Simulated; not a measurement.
## The substitutional impurity Cu_Al in AlN (P6_3mc) at charge −2

How does the lattice of AlN (P6_3mc) respond to Cu_Al at charge −2, and which states lie at the filling edge? The model is a cell of 72 host atoms with 1 Al taken out and 1 Cu put in.

Program: an electronic-structure code. Level of theory: plane-wave PAW DFT, r2SCAN; relaxation and single points of a defect supercell at fixed charge in a uniform background. Results are calculated unless marked as measured.

**1. The starting structure**

The cell holds 72 atoms: 35 Al, 36 N and 1 Cu. Cell: a = 9.320 Å, b = 9.320 Å, c = 9.956 Å, α = 90.0°, β = 90.0°, γ = 120.0°. It derives from AlN (space group P6_3mc). Nearest the centre at fractional (0.444, 0.556, 0.500): Cu34 at 0.00 Å, N11 at 1.89 Å, N43 at 1.89 Å, N35 at 1.89 Å, N40 at 1.90 Å, Al9 at 3.07 Å, Al13 at 3.07 Å, Al41 at 3.07 Å. The cell carries charge −2.

As a file:

```xyz
72
Lattice="9.3196 0.0000 0.0000 -4.6598 8.0710 0.0000 0.0000 0.0000 9.9565" Properties=species:S:1:pos:R:3 pbc="T T T"
Al    1.5533    0.8968    2.4852
Al    0.0000    1.7936    4.9743
N     1.5533    0.8968    4.3848
N     0.0000    1.7936    1.8957
Al    1.5533    0.8968    7.4634
Al    0.0000    1.7936    9.9525
N     1.5533    0.8968    9.3631
N     0.0000    1.7936    6.8739
Al    0.0000    3.5871    2.4852
Al   -1.5533    4.4839    4.9743
N     0.0000    3.5871    4.3848
N    -1.5533    4.4839    1.8957
Al    0.0000    3.5871    7.4634
Al   -1.5533    4.4839    9.9525
N     0.0000    3.5871    9.3631
N    -1.5533    4.4839    6.8739
Al   -1.5533    6.2774    2.4852
Al   -3.1065    7.1742    4.9743
N    -1.5533    6.2774    4.3848
N    -3.1065    7.1742    1.8957
Al   -1.5533    6.2774    7.4634
Al   -3.1065    7.1742    9.9525
N    -1.5533    6.2774    9.3631
N    -3.1065    7.1742    6.8739
Al    4.6598    0.8968    2.4852
Al    3.1065    1.7936    4.9743
N     4.6598    0.8968    4.3848
N     3.1065    1.7936    1.8957
Al    4.6598    0.8968    7.4634
Al    3.1065    1.7936    9.9525
N     4.6598    0.8968    9.3631
N     3.1065    1.7936    6.8739
Al    3.1065    3.5871    2.4852
Cu    1.5533    4.4839    4.9743
N     3.1065    3.5871    4.3848
N     1.5533    4.4839    1.8957
Al    3.1065    3.5871    7.4634
Al    1.5533    4.4839    9.9525
N     3.1065    3.5871    9.3631
N     1.5533    4.4839    6.8739
Al    1.5533    6.2774    2.4852
Al    0.0000    7.1742    4.9743
N     1.5533    6.2774    4.3848
N     0.0000    7.1742    1.8957
Al    1.5533    6.2774    7.4634
Al    0.0000    7.1742    9.9525
N     1.5533    6.2774    9.3631
N     0.0000    7.1742    6.8739
Al    7.7663    0.8968    2.4852
Al    6.2130    1.7936    4.9743
N     7.7663    0.8968    4.3848
N     6.2130    1.7936    1.8957
Al    7.7663    0.8968    7.4634
Al    6.2130    1.7936    9.9525
N     7.7663    0.8968    9.3631
N     6.2130    1.7936    6.8739
Al    6.2130    3.5871    2.4852
Al    4.6598    4.4839    4.9743
N     6.2130    3.5871    4.3848
N     4.6598    4.4839    1.8957
Al    6.2130    3.5871    7.4634
Al    4.6598    4.4839    9.9525
N     6.2130    3.5871    9.3631
N     4.6598    4.4839    6.8739
Al    4.6598    6.2774    2.4852
Al    3.1065    7.1742    4.9743
N     4.6598    6.2774    4.3848
N     3.1065    7.1742    1.8957
Al    4.6598    6.2774    7.4634
Al    3.1065    7.1742    9.9525
N     4.6598    6.2774    9.3631
N     3.1065    7.1742    6.8739
```

Known beforehand: the electronic dielectric constant, (4.49, 4.49, 4.72), and the static one, (8.15, 8.15, 9.65), computed on the host (DFPT, PBEsol, on the r2SCAN cell), and a cell off the functional's own equilibrium shifts the ionic part.

The cell's shortest repeat is 9.3 Å.

**2. Relaxation, r2SCAN**

Each atom starts 0.05 Å or so off its site in a random direction: a symmetric start keeps its symmetry, and would miss off-centre moves and Jahn–Teller distortions. Forces are taken at one point at (¼, ¼, ¼). The cell holds 2 electrons more than the neutral one, with a uniform background that keeps it neutral on the whole.

qm2.relax/input.yaml reads:

```yaml
crystal:
  lattice:
    - [9.31956554, 9.0e-08, 0.0]
    - [-4.65978284, 8.07098046, 0.0]
    - [0.0, 0.0, 9.95647772]
  atoms:
    - { symbol: Al, position: [0.22222222, 0.11111111, 0.24960167] }
    - { symbol: Al, position: [0.11111111, 0.22222222, 0.49960167] }
    - { symbol: "N", position: [0.22222222, 0.11111111, 0.44039833] }
    - { symbol: "N", position: [0.11111111, 0.22222222, 0.19039833] }
    - { symbol: Al, position: [0.22222222, 0.11111111, 0.74960167] }
    - { symbol: Al, position: [0.11111111, 0.22222222, 0.99960167] }
    - { symbol: "N", position: [0.22222222, 0.11111111, 0.94039833] }
    - { symbol: "N", position: [0.11111111, 0.22222222, 0.69039833] }
    - { symbol: Al, position: [0.22222222, 0.44444444, 0.24960167] }
    - { symbol: Al, position: [0.11111111, 0.55555556, 0.49960167] }
    - { symbol: "N", position: [0.22222222, 0.44444444, 0.44039833] }
    - { symbol: "N", position: [0.11111111, 0.55555556, 0.19039833] }
    - { symbol: Al, position: [0.22222222, 0.44444444, 0.74960167] }
    - { symbol: Al, position: [0.11111111, 0.55555556, 0.99960167] }
    - { symbol: "N", position: [0.22222222, 0.44444444, 0.94039833] }
    - { symbol: "N", position: [0.11111111, 0.55555556, 0.69039833] }
    - { symbol: Al, position: [0.22222222, 0.77777778, 0.24960167] }
    - { symbol: Al, position: [0.11111111, 0.88888889, 0.49960167] }
    - { symbol: "N", position: [0.22222222, 0.77777778, 0.44039833] }
    - { symbol: "N", position: [0.11111111, 0.88888889, 0.19039833] }
    - { symbol: Al, position: [0.22222222, 0.77777778, 0.74960167] }
    - { symbol: Al, position: [0.11111111, 0.88888889, 0.99960167] }
    - { symbol: "N", position: [0.22222222, 0.77777778, 0.94039833] }
    - { symbol: "N", position: [0.11111111, 0.88888889, 0.69039833] }
    - { symbol: Al, position: [0.55555556, 0.11111111, 0.24960167] }
    - { symbol: Al, position: [0.44444444, 0.22222222, 0.49960167] }
    - { symbol: "N", position: [0.55555556, 0.11111111, 0.44039833] }
    - { symbol: "N", position: [0.44444444, 0.22222222, 0.19039833] }
    - { symbol: Al, position: [0.55555556, 0.11111111, 0.74960167] }
    - { symbol: Al, position: [0.44444444, 0.22222222, 0.99960167] }
    - { symbol: "N", position: [0.55555556, 0.11111111, 0.94039833] }
    - { symbol: "N", position: [0.44444444, 0.22222222, 0.69039833] }
    - { symbol: Al, position: [0.55555556, 0.44444444, 0.24960167] }
    - { symbol: Cu, position: [0.44444444, 0.55555556, 0.49960167] }
    - { symbol: "N", position: [0.55555556, 0.44444444, 0.44039833] }
    - { symbol: "N", position: [0.44444444, 0.55555556, 0.19039833] }
    - { symbol: Al, position: [0.55555556, 0.44444444, 0.74960167] }
    - { symbol: Al, position: [0.44444444, 0.55555556, 0.99960167] }
    - { symbol: "N", position: [0.55555556, 0.44444444, 0.94039833] }
    - { symbol: "N", position: [0.44444444, 0.55555556, 0.69039833] }
    - { symbol: Al, position: [0.55555556, 0.77777778, 0.24960167] }
    - { symbol: Al, position: [0.44444444, 0.88888889, 0.49960167] }
    - { symbol: "N", position: [0.55555556, 0.77777778, 0.44039833] }
    - { symbol: "N", position: [0.44444444, 0.88888889, 0.19039833] }
    - { symbol: Al, position: [0.55555556, 0.77777778, 0.74960167] }
    - { symbol: Al, position: [0.44444444, 0.88888889, 0.99960167] }
    - { symbol: "N", position: [0.55555556, 0.77777778, 0.94039833] }
    - { symbol: "N", position: [0.44444444, 0.88888889, 0.69039833] }
    - { symbol: Al, position: [0.88888889, 0.11111111, 0.24960167] }
    - { symbol: Al, position: [0.77777778, 0.22222222, 0.49960167] }
    - { symbol: "N", position: [0.88888889, 0.11111111, 0.44039833] }
    - { symbol: "N", position: [0.77777778, 0.22222222, 0.19039833] }
    - { symbol: Al, position: [0.88888889, 0.11111111, 0.74960167] }
    - { symbol: Al, position: [0.77777778, 0.22222222, 0.99960167] }
    - { symbol: "N", position: [0.88888889, 0.11111111, 0.94039833] }
    - { symbol: "N", position: [0.77777778, 0.22222222, 0.69039833] }
    - { symbol: Al, position: [0.88888889, 0.44444444, 0.24960167] }
    - { symbol: Al, position: [0.77777778, 0.55555556, 0.49960167] }
    - { symbol: "N", position: [0.88888889, 0.44444444, 0.44039833] }
    - { symbol: "N", position: [0.77777778, 0.55555556, 0.19039833] }
    - { symbol: Al, position: [0.88888889, 0.44444444, 0.74960167] }
    - { symbol: Al, position: [0.77777778, 0.55555556, 0.99960167] }
    - { symbol: "N", position: [0.88888889, 0.44444444, 0.94039833] }
    - { symbol: "N", position: [0.77777778, 0.55555556, 0.69039833] }
    - { symbol: Al, position: [0.88888889, 0.77777778, 0.24960167] }
    - { symbol: Al, position: [0.77777778, 0.88888889, 0.49960167] }
    - { symbol: "N", position: [0.88888889, 0.77777778, 0.44039833] }
    - { symbol: "N", position: [0.77777778, 0.88888889, 0.19039833] }
    - { symbol: Al, position: [0.88888889, 0.77777778, 0.74960167] }
    - { symbol: Al, position: [0.77777778, 0.88888889, 0.99960167] }
    - { symbol: "N", position: [0.88888889, 0.77777778, 0.94039833] }
    - { symbol: "N", position: [0.77777778, 0.88888889, 0.69039833] }
  host:
    repeats: [3, 3, 2]
    atoms:
      - { symbol: Al, position: [0.66666667, 0.33333333, 0.49920333] }
      - { symbol: Al, position: [0.33333333, 0.66666667, 0.99920333] }
      - { symbol: "N", position: [0.66666667, 0.33333333, 0.88079667] }
      - { symbol: "N", position: [0.33333333, 0.66666667, 0.38079667] }
total_charge: -2
basis:
  ecutwfc: 500
  xc_grid: 2
hamiltonian:
  xc: r2scan
  pseudopotentials: { kind: paw, paw: { folder: soft_1 } }
kpoints:
  mp_grid: { grid: [1, 1, 1], shift: [0.25, 0.25, 0.25] }
scf:
  occupations: { method: fixed }
  max_iter: 60
output:
  forces: true
  charged_corrections:
    epsilon: [4.49, 4.49, 4.72]
    static_epsilon: [8.15, 8.15, 9.65]
    defect_position: [0.444444, 0.555556, 0.499602]
relax:
  f_tol: 0.02
  max_steps: 80
  random_displacement: { amplitude: 0.05, seed: 9278 }
checkpoint:
  write: "../qm2.relax.run"
  compress: false
  write_wavefunctions: true
  write_every: 100000
```

The run is started by

```console
$ dft run input.yaml --threads 4 --pin off --max-ram 15073MiB --backend cpu --events-out ev --progress --plain --runs-dir out
```

Numbers of over 12 decimals in the logs are rounded to 6 here.

Log:

```text
[... repeated set-up lines and file paths are left out, and long positions are rounded to six places ...]
Engine: dft, x86_64-unknown-linux-gnu
Pseudopotentials: kind: paw
Pseudopotential: Al, paw, valence charge 3, recommended cutoff 500 eV (meta_gga), soft_1/Al.paw
Pseudopotential: N, paw, valence charge 5, recommended cutoff 500 eV (meta_gga), soft_1/N.paw
Pseudopotential: Cu, paw, valence charge 19, recommended cutoff 500 eV (meta_gga), soft_1/Cu.paw
Functional definition: r2SCAN
  parameter k0 = 0.174
  parameter k1 = 0.065
  parameter a1 = 4.9479
  exchange = r2scan_x(k0 = k0, k1 = k1, a1 = a1)
  correlation = r2scan_c
Crystal: 72 atoms, lattice volume = 748.907 Å³
Basis set: ecut = 500 eV, 18913 PW (Γ), exchange–correlation on 144×144×150 points (8 copies of the dense FFT grid, shifted against one another)
Bands: 225, of which v1, the nominal top of the filled ones, is band 153 counted from 1 (152 counted from 0)
Symmetry: 1 space group operations
k-points: 1
Non-local potential: Al, projectors of the file, l = 0: 2, l = 1: 2, l = 2: 1
Non-local potential: N, projectors of the file, l = 0: 2, l = 1: 2, l = 2: 1
Non-local potential: Cu, projectors of the file, l = 0: 3, l = 1: 2, l = 2: 3, l = 3: 1
PAW form: soft (Blöchl's): semilocal exchange-correlation on the pseudo side does not see the compensation charge
PAW frozen core: Al, regenerated for the run's functional (the file was generated under x = pbe(κ = 0.804, μ = 0.219515), c = pbe(β = 0.066725))
PAW frozen core: N, regenerated for the run's functional (the file was generated under x = pbe(κ = 0.804, μ = 0.219515), c = pbe(β = 0.066725))
PAW frozen core: Cu, regenerated for the run's functional (the file was generated under x = pbe(κ = 0.804, μ = 0.219515), c = pbe(β = 0.066725))
PAW one-centre angular grid: Al, 302 points (default); XC on 160 Gauss nodes
PAW one-centre angular grid: N, 302 points (default); XC on 160 Gauss nodes
PAW one-centre angular grid: Cu, 590 points (default); XC on 160 Gauss nodes
Initial density: superposition of atomic densities (chi_scale 0.1, normalization cell, long waves kept (reshape's long-wave potential 0.26 eV rms))
Initial wavefunctions: pseudopotential atomic-orbital guess
Functional: x = r2scan, c = r2scan; τ floored in thin density (d = 2e-4 eV/Å³)
SCF iter   1: F=—  HF=-39522.897737 eV  |F-HF|=—  |Δ(HF+E_count)|=         —  Δρ=1.29e-1  dr2=1.58e2  dr2_τ=1.83e1  ethr=3.10e-3  ⟨swp⟩=5.0  Hψ=705  notcnv=0  defer=66
preconditioner: auto → Resta (q_TF=auto, 2.350 Å⁻¹)  ε∞=3.4  [insulator: Δε(μ)=4.872 eV  Ē_g=15.050 eV  n_scr=162 (ndim 8)  ℏωp=23.4 eV  f_vac=0.000  ε∞_Penn≈3.4]
SCF iter   2: F=—  HF=-39487.066714 eV  |F-HF|=—  |Δ(HF+E_count)|=    3.58e1  Δρ=5.61e-2  dr2=1.54e1  dr2_τ=3.25e0  ethr=3.10e-3  ⟨swp⟩=3.0  Hψ=399  notcnv=0  defer=69
SCF iter   3: F=—  HF=-39492.505596 eV  |F-HF|=—  |Δ(HF+E_count)|=    5.44e0  Δρ=4.86e-2  dr2=1.21e1  dr2_τ=2.91e-1  ethr=3.10e-3  ⟨swp⟩=3.0  Hψ=449  notcnv=0  defer=68
SCF iter   4: F=—  HF=-39490.116066 eV  |F-HF|=—  |Δ(HF+E_count)|=    2.39e0  Δρ=2.11e-2  dr2=1.88e0  dr2_τ=1.11e-1  ethr=3.10e-3  ⟨swp⟩=3.0  Hψ=395  notcnv=0  defer=68
SCF iter   5: F=—  HF=-39490.166873 eV  |F-HF|=—  |Δ(HF+E_count)|=   5.08e-2  Δρ=4.94e-3  dr2=1.09e-1  dr2_τ=4.25e-3  ethr=6.13e-4  ⟨swp⟩=2.0  Hψ=389  notcnv=0  defer=68
SCF iter   6: F=—  HF=-39490.172692 eV  |F-HF|=—  |Δ(HF+E_count)|=   5.82e-3  Δρ=7.30e-4  dr2=3.81e-3  dr2_τ=3.53e-4  ethr=3.56e-5  ⟨swp⟩=2.0  Hψ=388  notcnv=0  defer=70
SCF iter   7: F=—  HF=-39490.173125 eV  |F-HF|=—  |Δ(HF+E_count)|=   4.33e-4  Δρ=4.34e-4  dr2=1.18e-3  dr2_τ=3.69e-5  ethr=1.24e-6  ⟨swp⟩=2.0  Hψ=276  notcnv=0  defer=70
SCF iter   8: F=—  HF=-39490.173082 eV  |F-HF|=—  |Δ(HF+E_count)|=   4.35e-5  Δρ=1.64e-4  dr2=1.94e-4  dr2_τ=7.10e-6  ethr=3.85e-7  ⟨swp⟩=2.0  Hψ=272  notcnv=0  defer=70
SCF iter   9: F=-39490.173083 eV  HF=-39490.173083 eV  |F-HF|=6.94e-7  |Δ(HF+E_count)|=   1.45e-6  Δρ=1.82e-5  dr2=2.20e-6  dr2_τ=4.34e-7  ethr=3.27e-9  ⟨swp⟩=3.0  Hψ=661  notcnv=0
SCF 1 converged in 9 iterations: F = -39490.173083 eV  dr2 = 2.20e-6
  greatest PAW one-centre occupation: 1.002 electrons in one spin orbital (limit 2), on the Cu atom at site 33 (counted from 0), in its partial waves of l = 0
relax step   1: F+E_penalty+E_count = -39490.17308260 eV  Δ(F+E_penalty+E_count) = +0.000e0 eV  max|allowed force component| = 4.152e0 eV/Å  Δτ_max = 0.0000 Å  (9 SCF iters, dr2 threshold 1.00e-5 eV, accepted)
[...]
relax step   2: F+E_penalty+E_count = -39492.62299815 eV  Δ(F+E_penalty+E_count) = -2.450e0 eV  max|allowed force component| = 2.386e0 eV/Å  Δτ_max = 0.0917 Å  (7 SCF iters, dr2 threshold 1.00e-4 eV, accepted)
relax step   3: F+E_penalty+E_count = -39493.55859833 eV  Δ(F+E_penalty+E_count) = -9.356e-1 eV  max|allowed force component| = 2.518e-1 eV/Å  Δτ_max = 0.1700 Å  (7 SCF iters, dr2 threshold 1.00e-4 eV, accepted)
relax step   4: F+E_penalty+E_count = -39493.55588141 eV  Δ(F+E_penalty+E_count) = +2.717e-3 eV  max|allowed force component| = 2.729e-1 eV/Å  Δτ_max = 0.0314 Å  (7 SCF iters, dr2 threshold 3.96e-6 eV, rejected (line search))
relax step   5: F+E_penalty+E_count = -39493.58061340 eV  Δ(F+E_penalty+E_count) = -2.202e-2 eV  max|allowed force component| = 4.457e-2 eV/Å  Δτ_max = 0.0154 Å  (8 SCF iters, accepted)
relax step   6: F+E_penalty+E_count = -39493.58027368 eV  Δ(F+E_penalty+E_count) = +3.397e-4 eV  max|allowed force component| = 3.318e-2 eV/Å  Δτ_max = 0.0225 Å  (7 SCF iters, rejected (line search))
[...]
relax step   7: F+E_penalty+E_count = -39493.58124550 eV  Δ(F+E_penalty+E_count) = -6.321e-4 eV  max|allowed force component| = 9.832e-3 eV/Å  Δτ_max = 0.0101 Å  (7 SCF iters, accepted)
NSCF: frozen V_eff on 1 k-points
the band table was solved once a step of the walk had ended and its energy, with any forces and stress, was formed, with the checks that follow a solve (1205 applications of the Hamiltonian). They found nothing against the state; [...]
iter 1 solved again at ethr=4.28e-12 eV; its pass at ethr=3.10e-3 eV (dr2=1.31e-8 eV) is discarded
SCF iter   1: F=—  HF=-39493.581245 eV  |F-HF|=—  |Δ(HF+E_count)|=         —  Δρ=1.47e-6  dr2=1.31e-8  dr2_τ=6.70e-10  ethr=4.28e-12  ⟨swp⟩=1.0  Hψ=625  notcnv=0
SCF iter   2: F=-39493.581245 eV  HF=-39493.581245 eV  |F-HF|=1.68e-9  |Δ(HF+E_count)|=   5.72e-9  Δρ=1.01e-6  dr2=6.64e-9  dr2_τ=1.80e-10  ethr=4.28e-12  ⟨swp⟩=3.0  Hψ=535  notcnv=0
SCF 8 converged in 2 iterations: F = -39493.581245 eV  dr2 = 6.64e-9
NSCF: frozen V_eff on 1 k-points
the band table was solved once a step of the walk had ended and its energy, with any forces and stress, was formed, with the checks that follow a solve (813 applications of the Hamiltonian). They found nothing against the state; [...]
SCF converged after 2 iterations
Free energy (F): -39493.581245 eV
Harris-Foulkes:  -39493.581245 eV  (|F-HF|=1.68e-9)
Internal energy: -39493.581245 eV  (E = F + TS)
E sigma→0 (E₀):  -39493.581245 eV
Fermi energy:    9.515009 eV
--- Per-component energies (eV) ---
  E_band       = -53.028799
  E_kinetic    = 5944.784581
  E_local      = -15082.782082  (includes V_loc(G=0)·N_el)
  E_nonlocal   = 2476.021503
  E_hartree    = 6194.277866
  E_xc         = -3512.267084
  E_vxc        = -4329.011249  (∫ρ·V_xc dr)
  E_paw        = -23145.259419  (= ΣΔE_a)
  E_vpaw       = -1682.729606  (= ΣTr[D̂ρ^β])
  E_aug_tail   = 0.000809  (compensation charges beyond the density's cutoff)
  E_vtau       = 232.126894  (kinetic-family band-sum trace: ∫τ·v_τ [+ j·A + Jᵃ·Aᵃ] dr)
  E_ewald      = -12364.888197
  E_core_change = -3.469223  (= ΣΔE_core)
  E_smearing   = -0.000000  (= −TS)
  E_closure    = 0.000000  (closes the sum)
  E_deformation_potential = -34.520400  (in the stress; not in F)
  Σ components = -39493.581245   (vs F -39493.581245, Δ=0.00e0)
--- Forces (eV/Å), atoms counted from 1 ---
  atom   1  Al    -0.00056461     0.00076071     0.00037563
  atom   2  Al     0.00104701    -0.00142125    -0.00126131
  [... 6 atoms left out ...]
  atom   9  Al    -0.00023733     0.00302030     0.00012631
  [... 1 atom left out ...]
  atom  11  N     -0.00266976    -0.00110650     0.00350539
  [... 1 atom left out ...]
  atom  13  Al    -0.00049254     0.00234897    -0.00194312
  [... 20 atoms left out ...]
  atom  34  Cu    -0.00604848    -0.00113628    -0.00858461
  atom  35  N      0.00093577     0.00146284     0.00448766
  [... 1 atom left out ...]
  atom  37  Al    -0.00022760     0.00207343     0.00026801
  [... 2 atoms left out ...]
  atom  40  N      0.00178972     0.00060556     0.01008710
  atom  41  Al    -0.00138785    -0.00097141     0.00227294
  [... 1 atom left out ...]
  atom  43  N      0.00114504     0.00477226     0.00407747
  [... 1 atom left out ...]
  atom  45  Al    -0.00165086    -0.00079660    -0.00270329
  [... 27 atoms left out ...]
  max |Σ_I F_I| component: 1.84e-2 eV/Å
--- Charged-cell corrections in eV (Makov–Payne, q = -2.000 e, ε = [8.150, 8.150, 9.650]) ---
  F (periodic)     = -39493.581245  (uncorrected; the corrections below are reported, never added to it)
  E_corr1          = +1.051110  (monopole, q²α_M/2ε̄L, of the cell on which ε is isotropic)
  F Makov-Payne    = -39492.530136  (F + E_corr1; no measured alignment; for a localised charge, not one spread in a band: unchecked)
  no potential alignment in this run, which stands beside a crystal: run the host's input off dft write-host-input, and read the two finished runs by dft place-levels (neither reads a slab, a wire or a sheet, whose cell leaves a vacuum)
--- Band table (eV) ---
  k-point 0: bands = ["-104.8764", "-60.7474", "-60.7426", "-60.7228", [... 217 left out ...] "17.9500", "17.9687", "18.0569", "18.1699"]
--- Relaxed structure (7 steps of the walk, 5 accepted, 0 SCFs on fresh bases) ---
  F+E_penalty+E_count = -39493.58124550 eV   max|allowed force component| = 9.832e-3 eV/Å
  atoms:
    - { symbol: Al, position: [0.222740, 0.111991, 0.249664] }
    - { symbol: Al, position: [0.113805, 0.226369, 0.498354] }
    [... 6 atoms left out ...]
    - { symbol: Al, position: [0.223958, 0.445540, 0.250551] }
    [... 1 atom left out ...]
    - { symbol: N, position: [0.204399, 0.435748, 0.433331] }
    [... 1 atom left out ...]
    - { symbol: Al, position: [0.223864, 0.445555, 0.748950] }
    [... 20 atoms left out ...]
    - { symbol: Cu, position: [0.443519, 0.557556, 0.508878] }
    - { symbol: N, position: [0.563983, 0.436683, 0.433557] }
    [... 1 atom left out ...]
    - { symbol: Al, position: [0.555177, 0.445485, 0.748960] }
    [... 2 atoms left out ...]
    - { symbol: N, position: [0.444876, 0.555756, 0.714297] }
    - { symbol: Al, position: [0.555211, 0.776787, 0.250492] }
    [... 1 atom left out ...]
    - { symbol: N, position: [0.565027, 0.796378, 0.433258] }
    [... 1 atom left out ...]
    - { symbol: Al, position: [0.555135, 0.776806, 0.748934] }
    [... 27 atoms left out ...]
```

It took 1.9 min on 4 threads of Intel Xeon Platinum 8375C at 2.90GHz (Ice Lake), shared host; peak memory 1.8 GiB.

Step by step:

```tsv
step	energy less that of the first step (eV)	largest force component (eV/Å)
1	0.0000	4.1518
2	-2.4499	2.3855
3	-3.3855	0.2518
4	-3.3828	0.2729
5	-3.4075	0.0446
6	-3.4072	0.0332
7	-3.4082	0.0098
```

Relaxation steps 4, 6 were tried and not accepted.

The atoms that moved most (Å, from the sites as typed, ahead of the random displacement, the mean shift of all atoms taken out):

```tsv
atom	dx	dy	dz	length
N40	0.003	-0.002	0.243	0.243
N43	0.002	0.146	-0.066	0.161
N11	-0.126	-0.074	-0.066	0.160
N35	0.115	-0.066	-0.063	0.147
Cu34	-0.018	0.012	0.097	0.099
Al38	0.000	0.000	-0.061	0.061
N36	0.003	-0.002	-0.053	0.053
N47	-0.002	0.035	0.014	0.038
```

The largest force component ends at 0.0098 eV/Å, within the tolerance of 0.02 eV/Å. The energy fell by 3.41 eV, counted from the randomly displaced start.

Neighbours of Cu34 at the end:

```tsv
atom	distance (Å)
N40	2.045
N43	2.069
N11	2.071
N35	2.087
Al45	2.974
Al13	2.976
Al37	2.996
Al42	3.058
Al10	3.060
Al66	3.078
Al2	3.081
Al58	3.095
Al26	3.097
```

(Continued in part 2 of 2.)

[Logs are printed without paths, hosts, clocks, repeated set-up lines and the standing remarks that a program may print on its own settings, such as how far it seeks lower states.]

[Hosts, paths, dates, database ids (printed as entryN), source tags and the programs' standing remarks are cut or masked in the printed files.]

[A defect's name tells the site on which it was built; relaxed atoms can leave that site.]

[For some hosts the program warned that the k-mesh of the response run may be too coarse for force constants and the static dielectric constant; such warnings are not shown here.]
